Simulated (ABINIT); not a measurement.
# MoS2 (P6_3/mmc): G0W0 with and without spin-orbit coupling, part 2 of 2

Is the spin-orbit change of the gap of MoS2 (P6_3/mmc) the same in DFT and in GW?

ABINIT 10.8.3; PBE and many-body steps on it, plane waves. Known limits of the many-body steps: not at the basis limit; screening head approximate; no spin-orbit coupling in some runs; coarse k mesh.

So far. Step 4 (Scalar-relativistic): The gap on the mesh goes from 1.05 eV to 1.69 eV, a correction of +0.64 eV. Step 5 (Empty states on the mesh, 3×3×1 mesh, 382 bands): On this mesh the gap is 1.045 eV.

The database entry behind the starting cell differs from later determinations by our own check (about 0.3 % long), so it need not match the best structure at ambient conditions.

### Step 7. With spin-orbit coupling

This step: G0W0 on PBE with spin-orbit coupling, plane waves, norm-conserving pseudopotentials.

Input file run.abi:

```
acell 3*1.0 Angstrom
rprim 
  3.169000000004 -0.000000000001 0.000000000000
  -1.584500000001 2.744434504597 0.000000000000
  0.000000000000 0.000000000000 12.324000000000
ntypat 2
znucl 42 16
natom 6
typat 1 1 2 2 2 2
xred 
  0.333333333333 0.666666666667 0.250000000000
  0.666666666667 0.333333333333 0.750000000000
  0.333333333333 0.666666666667 0.623000000000
  0.666666666667 0.333333333333 0.123000000000
  0.333333333333 0.666666666667 0.877000000000
  0.666666666667 0.333333333333 0.377000000000
pp_dirpath "pseudos"
pseudos "Mo.upf, S.upf"
ecut 36
nspinor 2
ngkpt 3 3 1
nshiftk 1
shiftk 0 0 0
kptopt 1
chksymbreak 0
istwfk *1
occopt 1
irdwfk 1
optdriver 4
nband 348
gwcalctyp 0
ecutsigx 36
symsigma 0
nkptgw 2
kptgw 
  0.0000000000 0.0000000000 0.0000000000
  0.3333333333 0.3333333333 0.0000000000
bdgw 
  49 56
  49 56
ecuteps 4.9
irdscr 1
ppmodel 1
indata_prefix "in"
outdata_prefix "out"
tmpdata_prefix "tmp"
```

Started as:

```console
OMP_NUM_THREADS=1 mpirun -n 8 abinit run.abi > log
```

Numbers of over 12 decimals in the logs are rounded to 6 here.

Output:

```text
.Version 10.8.3 of ABINIT. v10.8.2 released Aug 2026.

 Symmetries : space group P6_3/m m c (#194); Bravais hP (primitive hexag.)
[... echo of the input left out ...]
== DATASET  1 ==================================================================
-   mpi_nproc: 8, omp_nthreads: 1 (-1 if OMP is not activated)

--- !DatasetInfo
iteration_state: {dtset: 1, }
dimensions: {natom: 6, nkpt: 3, mband: 348, nsppol: 1, nspinor: 2, nspden: 1, mpw: 7476, }
cutoff_energies: {ecut:  36.0, pawecutdg:  -1.0, }
electrons: {nelect:   5.20000000E+01, charge:   0.00000000E+00, occopt:   1.00000000E+00, tsmear:   1.00000000E-02, }

 SIGMA: Calculation of the GW corrections

 Based on a program developped by R.W. Godby, V. Olevano, G. Onida, and L. Reining.
 Incorporated in ABINIT by V. Olevano, G.-M. Rignanese, and M. Torrent.
.Using double precision arithmetic ; gwpc =  8

[... cell and pseudopotentials left out ...]
--------------------------------------------------------------------------------

 ==== K-mesh for the wavefunctions ====
 Number of points in the irreducible wedge :     3
[... list of points left out ...]
 Together with 24 symmetry operations and time-reversal symmetry
 yields     9 points in the full Brillouin Zone.

 ==== Q-mesh for screening function ====
 Number of points in the irreducible wedge :     3
[... list of points left out ...]
 Together with 24 symmetry operations and time-reversal symmetry
 yields     9 points in the full Brillouin Zone.

 vcoul_init : cutoff-mode = AUXILIARY_FUNCTION
 q-points for optical limit:   1
     1)      0.000010    0.000020    0.000030
 setmesh: FFT mesh size selected  =    32x   32x  128
          total number of points  =       131072

 Number of electrons calculated from density =   52.0000; Expected =   52.0000
[...]
number of omega for Sigma on real axis              0
 max omega for Sigma on real axis  [eV]           0.00
 zcut for avoiding poles [eV]                     0.10

 EPSILON^-1 parameters (SCR file):
 dimension of the eps^-1 matrix on file            341
 dimension of the eps^-1 matrix used               341
 number of plane-waves for wavefunctions          7437
 number of bands                                   348
 number of q-points in IBZ                           3
 number of frequencies                               2
 number of real frequencies                          1
 number of imag frequencies                          1

 matrix elements of self-energy operator (all in [eV])

 Perturbative Calculation

--- !SelfEnergy_ee
iteration_state: {dtset: 1, }
kpoint     : [   0.000,    0.000,    0.000, ]
spin       : 1
KS_gap     :    2.053
QP_gap     :    2.486
Delta_QP_KS:    0.432
data: !SigmaeeData |
     Band     E0 <VxcDFT>   SigX SigC(E0)      Z dSigC/dE  Sig(E)    E-E0       E
       49   7.298 -15.384 -16.752   1.444   0.778  -0.286 -15.326   0.059   7.357
       50   7.298 -15.384 -16.752   1.444   0.778  -0.286 -15.326   0.059   7.357
       51   8.441 -16.361 -17.403   1.217   0.775  -0.291 -16.226   0.135   8.577
[...]
--- !SelfEnergy_ee
iteration_state: {dtset: 1, }
kpoint     : [   0.333,    0.333,    0.000, ]
spin       : 1
KS_gap     :    1.622
QP_gap     :    2.250
Delta_QP_KS:    0.628
data: !SigmaeeData |
     Band     E0 <VxcDFT>   SigX SigC(E0)      Z dSigC/dE  Sig(E)    E-E0       E
[...]
55   9.488 -17.580 -12.691  -3.887   0.773  -0.293 -16.806   0.775  10.262
       56   9.488 -17.580 -12.691  -3.887   0.773  -0.293 -16.806   0.775  10.262

== END DATASET(S) ==============================================================
================================================================================

 -outvars: echo values of variables after computation  --------
           etotal      0.0000000000E+00
            nband         348
             nkpt           3
          spgroup         194
 [... the other variables as echoed above ...]

 Calculation completed.
```

Wall time 86 s (8 MPI ranks of Arm Neoverse V1, shared host); peak memory 2.7 GiB.

This step gave:

| Item | Value |
| --- | --- |
| G0W0 gap on the points computed | 1.684 eV |
| starting gap on the mesh | 1.045 eV |
| k of the valence top | 0, 0, 0 |
| k of the conduction bottom | 0.3333, 0.3333, 0 |
| Z at the valence top | 0.775 |
| Z at the conduction bottom | 0.773 |
| least direct G0W0 gap on the computed points | 2.249 eV |

Against G0W0 in ABINIT (3×3×1 mesh, 174 bands, screening to 133.3 eV, Godby-Needs plasmon pole), the gap moves by −0.009 eV.

### Step 8. Side by side

Times are wall times on 8 MPI ranks of Arm Neoverse V1, shared host, good to a factor of about two. A run's time includes the screening step that it read.

```csv
run,mesh,bands,screening cutoff (eV),DFT gap (eV),gap on the mesh (eV),direct (eV),ε∞ used,time
scalar-relativistic,3×3×1,174,133.3,1.052,1.693,2.278,19.15,19 s
with spin-orbit coupling,3×3×1,348,133.3,1.045,1.684,2.249,19.28,2.4 min
```

### Step 9. Summary of results

| Property | Result |
| --- | --- |
| scalar-relativistic | 1.693 eV |
| with spin-orbit coupling | 1.684 eV |
| known limits | not at the basis limit; screening head approximate; no spin-orbit coupling in some runs; coarse k mesh |

With spin-orbit coupling: −0.009 eV against scalar-relativistic, −0.007 eV of it in the start. Bands and cutoff are finite, so the gap is not at the basis limit. The miss can reach some tenths of an eV and take either sign; the mesh is an error of its own. In the G0W0 runs levels were corrected at 2 k points alone, so a gap called «on the mesh» is the least over those, and an edge elsewhere would be missed. The 3×3×1 mesh is coarse for this cell, which bears on the long-range parts of exchange and screening. The long-wavelength limit of the screening leaves out the non-local commutator, which shifts ε∞.

[Paths, hosts, dates, memory and timing lines, banners, echoed tables and standing remarks are left out of the program output.]

[Logs are printed without paths, hosts, clocks, repeated set-up lines and the standing remarks that a program may print on its own settings, such as how far it seeks lower states.]

[Runs of the session that timed out or met a known fault of the program may be left out.]

[Hosts, paths, dates, database ids (printed as entryN), source tags and the programs' standing remarks are cut or masked in the printed files.]

[G0W0 gaps are taken among the corrected bands and points alone; a level outside them can change the order at an edge.]

[Where the unnamed code stands beside ABINIT at settings called matched, ABINIT's density can come from a denser mesh and the files from another edition; pairs whose starting gaps differed by over 0.03 eV were left out, so agreement reads better than it is.]
